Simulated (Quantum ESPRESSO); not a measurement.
# Phonon transport in KBr (Fm-3m) with pw.x and phono3py, part 3 of 5

Wanted: κ(T) of KBr with its sensitivity to mesh, solver and scattering.

Experimental results on record:
- thermal conductivity 3.4 W/m/K near room temperature (given in “Combining the AFLOW GIBBS and Elastic Libraries to efficiently and robustly screen thermo-mechanical properties of solids”, 2017, arXiv:1611.05714)
- thermal conductivity 3.4 W/m/K near room temperature (given in “Predicting the lattice thermal conductivity of solids by solving the Boltzmann transport equation: AFLOW - AAPL an automated, accurate and efficient framework”, 2017, arXiv:1611.05481)

Quantum ESPRESSO 7.5; DFT PBE, scalar-relativistic, plane waves, GBRV ultrasoft pseudopotentials.

So far. Step 2 (Probe on a coarse mesh): The start is under 0.15 GPa at this level and looks like an insulator or semiconductor on this mesh. Step 3 (Finding the static equilibrium): After the last step pw.x solved the final cell once more on a basis chosen for it, which moves the energy without moving the atoms. The relaxed cell has a = 6.617 Å (conventional setting).

**4. Ground state at this cell**

A tight ground state at this cell gives the energy of this member; its pressure is the stress at this cutoff, which can carry an offset from the finite basis.

The input, scf.in:

```
&CONTROL
  calculation = 'scf'
  prefix      = 'x'
  outdir      = './tmp'
  pseudo_dir  = './pseudo'
  tprnfor     = .true.
  tstress     = .true.
/
&SYSTEM
  ibrav       = 0
  nat         = 2
  ntyp        = 2
  ecutwfc     = 40.0
  ecutrho     = 240.0
  occupations = 'fixed'
  nbnd        = 10
/
&ELECTRONS
  conv_thr         = 1.0d-12
  mixing_beta      = 0.7
  electron_maxstep = 100
/
ATOMIC_SPECIES
 K      39.0983  K.upf
 Br     79.9040  Br.upf
CELL_PARAMETERS angstrom
     0.000000000    3.308276855    3.308276855
     3.308276855    0.000000000    3.308276855
     3.308276855    3.308276855    0.000000000
ATOMIC_POSITIONS crystal
 K      0.000000000   0.000000000   0.000000000
 Br     0.500000000   0.500000000   0.500000000
K_POINTS automatic
 8 8 8 0 0 0
```

Started as:

```console
OMP_NUM_THREADS=1 mpirun -n 8 pw.x -nk 8 -in scf.in > scf.out
```

The program printed:

```text
[banner, memory and clock lines left out]
Program PWSCF v.7.5

     Message from routine setup:
     using ibrav=0 with symmetry is DISCOURAGED, use correct ibrav instead

     G-vector sticks info

     bravais-lattice index     =            0
     lattice parameter (alat)  =       8.8413  a.u.
     unit-cell volume          =     488.6885 (a.u.)^3
     number of atoms/cell      =            2
     number of atomic types    =            2
     number of electrons       =        16.00
     number of Kohn-Sham states=           10
     kinetic-energy cutoff     =      40.0000  Ry
     charge density cutoff     =     240.0000  Ry
     scf convergence threshold =      1.0E-12
     mixing beta               =       0.7000
     number of iterations used =            8  plain     mixing
     Exchange-correlation=  SLA  PW   PBX  PBC
                           (   1   4   3   4   0   0   0)

     celldm(1)=   8.841292  celldm(2)=   0.000000  celldm(3)=   0.000000
     celldm(4)=   0.000000  celldm(5)=   0.000000  celldm(6)=   0.000000

     crystal axes: (cart. coord. in units of alat)
               a(1) = (   0.000000   0.707107   0.707107 )
               a(2) = (   0.707107   0.000000   0.707107 )
               a(3) = (   0.707107   0.707107   0.000000 )

     reciprocal axes: (cart. coord. in units 2 pi/alat)
               b(1) = ( -0.707107  0.707107  0.707107 )
               b(2) = (  0.707107 -0.707107  0.707107 )
               b(3) = (  0.707107  0.707107 -0.707107 )

     PseudoPot. # 1 for K  read from file:
     ./pseudo/K.upf
     Pseudo is Ultrasoft + core correction, Zval =  9.0
     Using radial grid of  841 points,  6 beta functions with:
                l(1) =   0
                l(2) =   0
                l(3) =   1
                l(4) =   1
                l(5) =   2
                l(6) =   2
     Q(r) pseudized with  6 coefficients,  rinner =    1.500   1.500   1.500
                                                       1.500   1.500

     PseudoPot. # 2 for Br read from file:
     ./pseudo/Br.upf
     Pseudo is Ultrasoft + core correction, Zval =  7.0
     Using radial grid of  879 points,  6 beta functions with:
                l(1) =   0
                l(2) =   0
                l(3) =   1
                l(4) =   1
                l(5) =   2
                l(6) =   2
     Q(r) pseudized with  8 coefficients,  rinner =    1.100   1.100   1.100
                                                       1.100   1.100

     atomic species   valence    mass     pseudopotential
     K                 9.00    39.09830     K ( 1.00)
     Br                7.00    79.90400     Br( 1.00)

     48 Sym. Ops., with inversion, found

   Cartesian axes

     site n.     atom                  positions (alat units)
         1        K      tau(   1) = (   0.0000000   0.0000000   0.0000000  )
         2        Br     tau(   2) = (   0.7071068   0.7071068   0.7071068  )

     number of k points=    29
                       cart. coord. in units 2pi/alat
        k(    1) = (   0.0000000   0.0000000   0.0000000), wk =   0.0039062
        k(    2) = (   0.0883883   0.0883883  -0.0883883), wk =   0.0312500
        k(    3) = (   0.1767767   0.1767767  -0.1767767), wk =   0.0312500
        k(    4) = (   0.2651650   0.2651650  -0.2651650), wk =   0.0312500
        k(    5) = (  -0.3535534  -0.3535534   0.3535534), wk =   0.0156250
        k(    6) = (   0.1767767   0.0000000   0.0000000), wk =   0.0234375
        k(    7) = (   0.2651650   0.0883883  -0.0883883), wk =   0.0937500
        k(    8) = (   0.3535534   0.1767767  -0.1767767), wk =   0.0937500
        k(    9) = (  -0.2651650  -0.4419417   0.4419417), wk =   0.0937500
        k(   10) = (  -0.1767767  -0.3535534   0.3535534), wk =   0.0937500
        k(   11) = (  -0.0883883  -0.2651650   0.2651650), wk =   0.0937500
        k(   12) = (   0.0000000  -0.1767767   0.1767767), wk =   0.0468750
        k(   13) = (   0.3535534   0.0000000   0.0000000), wk =   0.0234375
        k(   14) = (   0.4419417   0.0883883  -0.0883883), wk =   0.0937500
        k(   15) = (  -0.1767767  -0.5303301   0.5303301), wk =   0.0937500
        k(   16) = (  -0.0883883  -0.4419417   0.4419417), wk =   0.0937500
[...]
k(   22) = (   0.3535534   0.1767767   0.0000000), wk =   0.0937500
        k(   23) = (  -0.2651650  -0.4419417   0.6187184), wk =   0.1875000
        k(   24) = (  -0.1767767  -0.3535534   0.5303301), wk =   0.0937500
        k(   25) = (  -0.1767767  -0.5303301   0.7071068), wk =   0.0937500
        k(   26) = (  -0.0883883  -0.4419417   0.6187184), wk =   0.1875000
        k(   27) = (   0.0000000  -0.3535534   0.5303301), wk =   0.0937500
        k(   28) = (  -0.7071068   0.1767767  -0.0000000), wk =   0.0468750
        k(   29) = (  -0.7071068   0.3535534   0.0000000), wk =   0.0234375

     Dense  grid:    30731 G-vectors     FFT dimensions: (  45,  45,  45)

     Smooth grid:    16625 G-vectors     FFT dimensions: (  36,  36,  36)

     Check: negative core charge=   -0.000001

     Initial potential from superposition of free atoms

     starting charge      15.4966, renormalised to      16.0000
     Starting wfcs are   12 randomized atomic wfcs

     per-process dynamical memory:    35.5 Mb

     Self-consistent Calculation

     iteration #  1     ecut=    40.00 Ry     beta= 0.70
     Davidson diagonalization with overlap
     ethr =  1.00E-02,  avg # of iterations =  5.4

     Threshold (ethr) on eigenvalues was too large:
     Diagonalizing with lowered threshold

     Davidson diagonalization with overlap
     ethr =  6.13E-04,  avg # of iterations =  3.2

     total energy              =    -104.06392363 Ry
     estimated scf accuracy    <       0.08994228 Ry

     iteration #  2     ecut=    40.00 Ry     beta= 0.70
     Davidson diagonalization with overlap
     ethr =  5.62E-04,  avg # of iterations =  3.1

     total energy              =    -104.09198436 Ry
     estimated scf accuracy    <       0.00895751 Ry

     iteration #  3     ecut=    40.00 Ry     beta= 0.70
     Davidson diagonalization with overlap
     ethr =  5.60E-05,  avg # of iterations =  7.9

     total energy              =    -104.09449064 Ry
     estimated scf accuracy    <       0.00068271 Ry

     iteration #  4     ecut=    40.00 Ry     beta= 0.70
     Davidson diagonalization with overlap
     ethr =  4.27E-06,  avg # of iterations =  7.4

     total energy              =    -104.09482645 Ry
     estimated scf accuracy    <       0.00012617 Ry

     iteration #  5     ecut=    40.00 Ry     beta= 0.70
     Davidson diagonalization with overlap
     ethr =  7.89E-07,  avg # of iterations =  3.7

     total energy              =    -104.09487843 Ry
     estimated scf accuracy    <       0.00002582 Ry

     iteration #  6     ecut=    40.00 Ry     beta= 0.70
     Davidson diagonalization with overlap
     ethr =  1.61E-07,  avg # of iterations =  2.1

     total energy              =    -104.09487810 Ry
     estimated scf accuracy    <       0.00000550 Ry

     iteration #  7     ecut=    40.00 Ry     beta= 0.70
     Davidson diagonalization with overlap
     ethr =  3.44E-08,  avg # of iterations =  3.9

     total energy              =    -104.09488046 Ry
     estimated scf accuracy    <       0.00000005 Ry

     iteration #  8     ecut=    40.00 Ry     beta= 0.70
     Davidson diagonalization with overlap
     ethr =  3.10E-10,  avg # of iterations =  8.8

     total energy              =    -104.09488070 Ry
     estimated scf accuracy    <       0.00000002 Ry

     iteration #  9     ecut=    40.00 Ry     beta= 0.70
     Davidson diagonalization with overlap
     ethr =  9.52E-11,  avg # of iterations =  2.3

     total energy              =    -104.09488071 Ry
     estimated scf accuracy    <          7.4E-10 Ry

     iteration # 10     ecut=    40.00 Ry     beta= 0.70
     Davidson diagonalization with overlap
     ethr =  4.63E-12,  avg # of iterations =  6.3

     total energy              =    -104.09488071 Ry
     estimated scf accuracy    <          8.1E-11 Ry

     iteration # 11     ecut=    40.00 Ry     beta= 0.70
     Davidson diagonalization with overlap
     ethr =  5.08E-13,  avg # of iterations =  3.8

     total energy              =    -104.09488071 Ry
     estimated scf accuracy    <          2.4E-11 Ry

     iteration # 12     ecut=    40.00 Ry     beta= 0.70
     Davidson diagonalization with overlap
     ethr =  1.48E-13,  avg # of iterations =  4.2

     total energy              =    -104.09488071 Ry
     estimated scf accuracy    <          2.3E-12 Ry

     iteration # 13     ecut=    40.00 Ry     beta= 0.70
     Davidson diagonalization with overlap
     ethr =  1.00E-13,  avg # of iterations =  1.1

     End of self-consistent calculation

          k = 0.0000 0.0000 0.0000 (  2085 PWs)   bands (ev):

   -26.7568 -11.2377 -10.2258 -10.2258 -10.2258   1.0461   1.0461   1.0461
     5.4602   8.6567

          k = 0.0884 0.0884-0.0884 (  2088 PWs)   bands (ev):

   -26.7561 -11.2681 -10.2268 -10.2268 -10.1851   0.8260   0.9947   0.9947
     5.8491   8.5541

          k = 0.1768 0.1768-0.1768 (  2085 PWs)   bands (ev):

   -26.7542 -11.3337 -10.2284 -10.2284 -10.0954   0.3840   0.8760   0.8760
     6.7061   8.5316

          k = 0.2652 0.2652-0.2652 (  2072 PWs)   bands (ev):

   -26.7523 -11.3912 -10.2300 -10.2300 -10.0129   0.0193   0.7638   0.7638
     7.4010   8.9247

          k =-0.3536-0.3536 0.3536 (  2060 PWs)   bands (ev):

   -26.7515 -11.4131 -10.2305 -10.2305  -9.9804  -0.1167   0.7190   0.7190
     7.6194   9.2578

          k = 0.1768 0.0000 0.0000 (  2077 PWs)   bands (ev):

   -26.7558 -11.2703 -10.2306 -10.2306 -10.1747   0.7545   0.9946   0.9946
     5.9479   8.2625

          k = 0.2652 0.0884-0.0884 (  2071 PWs)   bands (ev):

   -26.7543 -11.3072 -10.2348 -10.2325 -10.1219   0.4531   0.8894   0.9122
     6.6131   8.0783

          k = 0.3536 0.1768-0.1768 (  2102 PWs)   bands (ev):

   -26.7524 -11.3527 -10.2372 -10.2357 -10.0590   0.1452   0.7472   0.8011
     7.3841   8.3674

          k =-0.2652-0.4419 0.4419 (  2082 PWs)   bands (ev):

   -26.7513 -11.3808 -10.2406 -10.2353 -10.0170  -0.0267   0.6682   0.7254
     7.7502   9.0154

          k =-0.1768-0.3536 0.3536 (  2083 PWs)   bands (ev):

   -26.7515 -11.3789 -10.2447 -10.2310 -10.0190   0.0041   0.6923   0.7249
     7.7126   8.9501

          k =-0.0884-0.2652 0.2652 (  2083 PWs)   bands (ev):

   -26.7530 -11.3479 -10.2436 -10.2268 -10.0650   0.2302   0.8002   0.8036
     7.1967   8.4318

          k = 0.0000-0.1768 0.1768 (  2079 PWs)   bands (ev):

   -26.7549 -11.3021 -10.2361 -10.2250 -10.1334   0.5647   0.9120   0.9350
     6.3755   8.3656

          k = 0.3536 0.0000 0.0000 (  2085 PWs)   bands (ev):

   -26.7533 -11.2847 -10.2429 -10.2429 -10.1401   0.3498   0.8860   0.8860
     6.9199   7.5887

          k = 0.4419 0.0884-0.0884 (  2081 PWs)   bands (ev):

   -26.7518 -11.2799 -10.2496 -10.2472 -10.1418   0.2283   0.7656   0.8146
     7.4403   7.6601

          k =-0.1768-0.5303 0.5303 (  2092 PWs)   bands (ev):

   -26.7507 -11.2948 -10.2643 -10.2458 -10.1122   0.1729   0.5899   0.7411
[...]
k =-0.0884-0.4419 0.4419 (  2090 PWs)   bands (ev):

   -26.7506 -11.3201 -10.2735 -10.2390 -10.0729   0.1489   0.5318   0.7070
[...]
k = 0.0000-0.3536 0.3536 (  2085 PWs)   bands (ev):

[...]
k = 0.5303-0.0000 0.0000 (  2084 PWs)   bands (ev):

[...]
k =-0.0884-0.6187 0.6187 (  2095 PWs)   bands (ev):

[...]
k = 0.0000-0.5303 0.5303 (  2097 PWs)   bands (ev):

[...]
k =-0.7071 0.0000 0.0000 (  2100 PWs)   bands (ev):

[...]
k = 0.3536 0.1768 0.0000 (  2078 PWs)   bands (ev):

   -26.7528 -11.3186 -10.2491 -10.2331 -10.0966   0.2661   0.8063   0.8093
     7.2665   7.9268

          k =-0.2652-0.4419 0.6187 (  2086 PWs)   bands (ev):

   -26.7513 -11.3290 -10.2581 -10.2393 -10.0724   0.1376   0.6577   0.7262
     7.8591   8.3649

          k =-0.1768-0.3536 0.5303 (  2092 PWs)   bands (ev):

   -26.7507 -11.3330 -10.2590 -10.2449 -10.0627   0.0964   0.5865   0.6935
     8.0472   8.8370

          k =-0.1768-0.5303 0.7071 (  2085 PWs)   bands (ev):

   -26.7507 -11.2528 -10.2625 -10.2620 -10.1566   0.2270   0.7038   0.7046
     7.4989   8.2065

          k =-0.0884-0.4419 0.6187 (  2094 PWs)   bands (ev):

   -26.7501 -11.2556 -10.2840 -10.2644 -10.1310   0.2964   0.5111   0.6612
     7.8863   8.8771

          k = 0.0000-0.3536 0.5303 (  2095 PWs)   bands (ev):

   -26.7503 -11.2883 -10.2807 -10.2531 -10.0982   0.2431   0.5148   0.6640
     8.3401   8.5073

          k =-0.7071 0.1768-0.0000 (  2098 PWs)   bands (ev):

   -26.7499 -11.1929 -10.3059 -10.2682 -10.1929   0.3016   0.6375   0.6664
     7.3433   8.6750

          k =-0.7071 0.3536 0.0000 (  2120 PWs)   bands (ev):

   -26.7499 -11.2377 -10.2874 -10.2874 -10.1314   0.4658   0.4658   0.5173
     8.4296   8.4296

     highest occupied, lowest unoccupied level (ev):     1.0461    5.4602

!    total energy              =    -104.09488071 Ry
     estimated scf accuracy    <          3.0E-13 Ry

     The total energy is the sum of the following terms:
     one-electron contribution =     -29.69030068 Ry
     hartree contribution      =      19.52959772 Ry
     xc contribution           =     -35.28340679 Ry
     ewald contribution        =     -58.65077096 Ry

     convergence has been achieved in  13 iterations

     Forces acting on atoms (cartesian axes, Ry/au):

     atom    1 type  1   force =    -0.00000000    0.00000000   -0.00000000
     atom    2 type  2   force =     0.00000000   -0.00000000   -0.00000000

     Total force =     0.000000     Total SCF correction =     0.000000

     Computing stress (Cartesian axis) and pressure

          total   stress  (Ry/bohr**3)                   (kbar)     P=        0.25
   0.00000170   0.00000000   0.00000000            0.25        0.00        0.00
   0.00000000   0.00000170  -0.00000000            0.00        0.25       -0.00
  -0.00000000  -0.00000000   0.00000170           -0.00       -0.00        0.25

     XML data file, charge density, pseudopotentials, collected wavefunctions
```

The job ended after 4.3 s (8 MPI ranks of Arm Neoverse V2, shared host).

Numbers from this step:

```yaml
pressure: 0.02500 GPa
```

On a basis chosen for the relaxed cell the pressure is 0.025 GPa, small enough for phonons.

[end of part 3 of 5]

[Logs are printed without paths, hosts, clocks, repeated set-up lines and the standing remarks that a program may print on its own settings, such as how far it seeks lower states.]

[Hosts, paths, dates, database ids (printed as entryN), source tags and the programs' standing remarks are cut or masked in the printed files.]

[A step with changed settings may run another functional than the one named; its input shows which.]

[Of the runs on displaced cells, only some may be shown.]
